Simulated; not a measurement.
# Collinear magnetic orders of CrAgS2, part 3 of 3

Aim: find out whether CrAgS2 carries moments, and which collinear order costs least.

Plane-wave spin-polarised DFT; first run at PBEsol with U = 3.5 eV on Cr d; each input names its own settings.

So far, largest site moment (μB): step 2 (order 1, typed as ferro ++++) 2.93; step 3 (order 2, typed as antiferro ++−−) 2.90; step 4 (run 3 (antiferro +−−+)) 2.91; step 5 (start 4: antiferro q=(0,0,1/2) +−+−+−+−) 2.93.

## Step 6: Order 5, typed as antiferro q=(0,1/2,0) +−+−+−−+

Level of this step: PBEsol plane-wave spin-polarised DFT, collinear, default PAW files, self-consistent single point.

The shells start from the occupation matrices of the lowest run so far, in the hope that the orders share one orbital state.

The cell is doubled to 32 atoms to hold this order.

This run holds the same structure in another cell (b 8.715 → 17.431 Å, c 24.162 → 12.081 Å).

input.yaml

```yaml
crystal:
  lattice:
    - [8.5335114523, -1.7714530717, 0.0]
    - [17.0670229046, 3.5429061434, 0.0]
    - [-7.1720310159, 0.0, 9.7215998803]
  atoms:
    - { symbol: Cr, position: [0.000296, 0.000148, 0.504292], spin: 3.0 }
    - { symbol: Cr, position: [0.000296, 0.500148, 0.504292], spin: -3.0 }
    - { symbol: Cr, position: [0.49886, 0.24943, 0.246246], spin: 3.0 }
    - { symbol: Cr, position: [0.49886, 0.74943, 0.246246], spin: -3.0 }
    - { symbol: Cr, position: [0.000332, 0.000166, 0.004251], spin: 3.0 }
    - { symbol: Cr, position: [0.000332, 0.500166, 0.004251], spin: -3.0 }
    - { symbol: Cr, position: [0.4989115, 0.24945575, 0.746292], spin: -3.0 }
    - { symbol: Cr, position: [0.4989115, 0.74945575, 0.746292], spin: 3.0 }
    - { symbol: Ag, position: [0.771335, 0.3856675, 0.807032] }
    - { symbol: Ag, position: [0.771335, 0.8856675, 0.807032] }
    - { symbol: Ag, position: [0.2667965, 0.13339825, 0.558766] }
    - { symbol: Ag, position: [0.2667965, 0.63339825, 0.558766] }
    - { symbol: Ag, position: [0.771316, 0.385658, 0.307041] }
    - { symbol: Ag, position: [0.771316, 0.885658, 0.307041] }
    - { symbol: Ag, position: [0.2668395, 0.13341975, 0.058764] }
    - { symbol: Ag, position: [0.2668395, 0.63341975, 0.058764] }
    - { symbol: S, position: [0.5942745, 0.29713725, 0.661497] }
    - { symbol: S, position: [0.5942745, 0.79713725, 0.661497] }
    - { symbol: S, position: [0.088895, 0.0444475, 0.407486] }
    - { symbol: S, position: [0.088895, 0.5444475, 0.407486] }
    - { symbol: S, position: [0.5942575, 0.29712875, 0.161485] }
    - { symbol: S, position: [0.5942575, 0.79712875, 0.161485] }
    - { symbol: S, position: [0.088957, 0.0444785, 0.907543] }
    - { symbol: S, position: [0.088957, 0.5444785, 0.907543] }
    - { symbol: S, position: [0.4044665, 0.20223325, 0.837653] }
    - { symbol: S, position: [0.4044665, 0.70223325, 0.837653] }
    - { symbol: S, position: [0.898631, 0.4493155, 0.58375] }
    - { symbol: S, position: [0.898631, 0.9493155, 0.58375] }
    - { symbol: S, position: [0.4044255, 0.20221275, 0.337664] }
    - { symbol: S, position: [0.4044255, 0.70221275, 0.337664] }
    - { symbol: S, position: [0.898575, 0.4492875, 0.083638] }
    - { symbol: S, position: [0.898575, 0.9492875, 0.083638] }
magnetization:
  spin_polarized: true
kpoints:
  mp_grid: { grid: [10, 5, 4] }
hamiltonian:
  xc: pbesol
  hubbard:
    occupation_matrices:
      a0_more:
        matrix:
          - [0.928, 0.0839, 0.0, 0.1244, 0.0]
          - [0.0839, 0.863, 0.0, -0.1832, 0.0]
          - [0.0, 0.0, 0.5886, 0.0, 0.1488]
          - [0.1244, -0.1832, 0.0, 0.7132, 0.0]
          - [0.0, 0.0, 0.1488, 0.0, 0.9293]
      a0_less:
        matrix:
          - [0.0861, -0.0329, 0.0, -0.0498, 0.0]
          - [-0.0329, 0.1143, 0.0, 0.079, 0.0]
          - [0.0, 0.0, 0.2325, 0.0, -0.058]
          - [-0.0498, 0.079, 0.0, 0.1795, 0.0]
          - [0.0, 0.0, -0.058, 0.0, 0.0862]
      a1_more:
        matrix:
          - [0.9242, 0.0839, 0.0, 0.1293, 0.0]
          - [0.0839, 0.8697, 0.0, -0.1787, 0.0]
          - [0.0, 0.0, 0.5838, 0.0, 0.1455]
          - [0.1293, -0.1787, 0.0, 0.7107, 0.0]
          - [0.0, 0.0, 0.1455, 0.0, 0.9324]
      a1_less:
        matrix:
          - [0.0868, -0.0331, 0.0, -0.0522, 0.0]
          - [-0.0331, 0.112, 0.0, 0.0787, 0.0]
          - [0.0, 0.0, 0.2331, 0.0, -0.0564]
          - [-0.0522, 0.0787, 0.0, 0.1807, 0.0]
          - [0.0, 0.0, -0.0564, 0.0, 0.0858]
      a2_more:
        matrix:
          - [0.928, 0.0839, 0.0, 0.1245, 0.0]
          - [0.0839, 0.8632, 0.0, -0.1831, 0.0]
          - [0.0, 0.0, 0.5884, 0.0, 0.1487]
          - [0.1245, -0.1831, 0.0, 0.7131, 0.0]
          - [0.0, 0.0, 0.1487, 0.0, 0.9294]
      a2_less:
        matrix:
          - [0.0861, -0.0329, 0.0, -0.0499, 0.0]
          - [-0.0329, 0.1142, 0.0, 0.079, 0.0]
          - [0.0, 0.0, 0.2326, 0.0, -0.058]
          - [-0.0499, 0.079, 0.0, 0.1795, 0.0]
          - [0.0, 0.0, -0.058, 0.0, 0.0861]
      a3_more:
        matrix:
          - [0.9242, 0.0839, 0.0, 0.1293, 0.0]
          - [0.0839, 0.8697, 0.0, -0.1788, 0.0]
          - [0.0, 0.0, 0.5839, 0.0, 0.1456]
          - [0.1293, -0.1788, 0.0, 0.7106, 0.0]
          - [0.0, 0.0, 0.1456, 0.0, 0.9323]
      a3_less:
        matrix:
          - [0.0868, -0.0332, 0.0, -0.0522, 0.0]
          - [-0.0332, 0.112, 0.0, 0.0787, 0.0]
          - [0.0, 0.0, 0.2332, 0.0, -0.0564]
          - [-0.0522, 0.0787, 0.0, 0.1808, 0.0]
          - [0.0, 0.0, -0.0564, 0.0, 0.0859]
    sites:
      - { site: 0, l: d, u_eff: 3.5, starting_ns: [{ spin: up, occupation_matrix: a0_more }, { spin: down, occupation_matrix: a0_less }] }
      - { site: 1, l: d, u_eff: 3.5, starting_ns: [{ spin: up, occupation_matrix: a0_less }, { spin: down, occupation_matrix: a0_more }] }
      - { site: 2, l: d, u_eff: 3.5, starting_ns: [{ spin: up, occupation_matrix: a1_more }, { spin: down, occupation_matrix: a1_less }] }
      - { site: 3, l: d, u_eff: 3.5, starting_ns: [{ spin: up, occupation_matrix: a1_less }, { spin: down, occupation_matrix: a1_more }] }
      - { site: 4, l: d, u_eff: 3.5, starting_ns: [{ spin: up, occupation_matrix: a2_more }, { spin: down, occupation_matrix: a2_less }] }
      - { site: 5, l: d, u_eff: 3.5, starting_ns: [{ spin: up, occupation_matrix: a2_less }, { spin: down, occupation_matrix: a2_more }] }
      - { site: 6, l: d, u_eff: 3.5, starting_ns: [{ spin: up, occupation_matrix: a3_less }, { spin: down, occupation_matrix: a3_more }] }
      - { site: 7, l: d, u_eff: 3.5, starting_ns: [{ spin: up, occupation_matrix: a3_more }, { spin: down, occupation_matrix: a3_less }] }
scf:
  occupations: { method: fermi_dirac, width: 0.02 }
  lower_state_search: "off"
checkpoint:
  write: ground.run
  compress: false
  write_wavefunctions: false
  write_every: 100000
```

Run with:

```sh
> dft run input.yaml --threads 32 --pin off --max-ram 143360MiB --backend cuda --events-out ev --progress --plain --runs-dir out
```

Numbers of over 12 decimals in the logs are rounded to 6 here.

Output:

```text
Error: lattice basis is severely non-reduced: shortest translation is 7.0858 Å, but the {-1,0,1}³ search on the as-given basis sees 8.7154 Å — symmetry detection works on the as-given basis, and so does FFT-grid sizing under basis.fft_grid_basis: typed, and both would misbehave. In the place of this lattice type its Niggli-reduced vectors on the same Cartesian axes, the atoms on those, and anew each key that counts a [...]
```

Wall time 0.03 s (32 threads of Arm Neoverse V2, shared host); peak memory 0.035 GiB.

The program refused the input before any cycle.

The program's message: “Error: lattice basis is severely non-reduced: shortest translation is 7.0858 Å, but the {-1,0,1}³ search on the as-given basis sees 8.7154 Å — symmetry detection works on the as-given basis, and so do …”

## Step 7: Energies of the orders

Lowest of the starts tried; no proof of the ground state. Ranking, by row:

```tsv
typed order	final state	order kept	energy over the lowest (meV an atom)	energy (meV a magnetic atom)	largest moment (μB)	net moment (μB a cell)	atoms
ferro ++++	ferromagnetic	yes	0	0	2.93	12	16
antiferro ++--	antiferromagnetic	yes	0.506	2.026	2.905	0	16
antiferro q=(0,0,1/2) +-+-+-+-	antiferromagnetic	yes	2.537	10.15	2.933	0	32
antiferro +--+	antiferromagnetic	yes	5.072	20.29	2.91	0	16
```

## Step 8: Do the couplings give these energies?

Couplings from a run on the lowest state (constrained moments), the nearest shells, then any above a tenth of the largest J:

```tsv
pair	distance (Å)	mean J (meV)	range within the shell (meV)
Cr–Cr	3.43	1.97	0.018
Cr–Cr	3.54	6.28	0.45
Cr–Cr	3.57	6.61	0
Cr–Cr	6.04	0.531	0.075
Cr–Cr	6.07	0.650	0
Cr–Cr	6.15	0.652	0
Cr–Cr	7.00	-1.07	0.031
Cr–Cr	7.09	-0.952	0.068
```

With E = −Σ J e·e over ordered pairs, summed pair by pair out to 9.39 Å, the orders cost (meV a magnetic atom):

```tsv
typed order	self-consistent	from the couplings
ferro ++++	0.0	0.0
antiferro ++--	2.0	2.6
antiferro q=(0,0,1/2) +-+-+-+-	10.1	10.3
antiferro +--+	20.3	21.1
```

## Step 9: Results

```json
{
 "lowest state found": "ferromagnetic (typed ferro ++++)",
 "largest site moment in that state": "2.93 μB",
 "net moment a cell in that state": "12 μB",
 "next state": "antiferromagnetic, 2.03 meV a magnetic atom higher"
}
```

Of the runs that finished, the ferromagnetic state from the start «ferro ++++» lies lowest, with moments up to 2.93 μB, 2.0 meV a magnetic atom below the next, an antiferromagnetic state. The moments on Cr change by no more than 2 % between the orders, so they keep their size. A coupling run on the lowest state with moments reads a negative rotation (-7.0 meV a cell at q = (-0.50, -0.50, 0.00) of its cell, a point of a coarse mesh), so another order, collinear or not, may lie lower; for orders in the ranking the self-consistent energies outweigh this reading. The couplings rank the orders as the self-consistent runs do; the largest miss is 0.787 meV, on an order at 20.3 meV. Not in the ranking, since the run did not finish: «antiferro q=(0,1/2,0) +−+−+−−+».

**Limits.** Only 4 distinct end states were reached, which is no proof of the ground state: further patterns and wavevectors are not in the ranking. Computed site moments are spin alone, inside a sphere; measured ones hold the orbital part as well. The cell is a computed entry of a database, at its computed volume; whether it is the phase that this substance takes at low temperature was not checked, so the results belong to this structure alone.

Calculation against experiment:

| quantity | measured | PBEsol with U = 3.5 eV on Cr d |
| --- | --- | --- |
| moment (Cr) (μB) | 2.66 | 2.93 (+10.1 %) |

Measured values from arxiv:1009.2616 (2010).

Verdict: The moment is off by +10.1 %. No cell relaxation is part of this session.

[Logs and program files are shortened in this print: banners, set-up blocks, solver, clock and traceback lines can be left out without a mark of their own.]

[Logs are printed without paths, hosts, clocks, repeated set-up lines and the standing remarks that a program may print on its own settings, such as how far it seeks lower states.]

[Hosts, paths, dates, database ids (printed as entryN), source tags and the programs' standing remarks are cut or masked in the printed files.]

[Where a cell is said to come from a database of computed structures, the database is the Materials Project.]
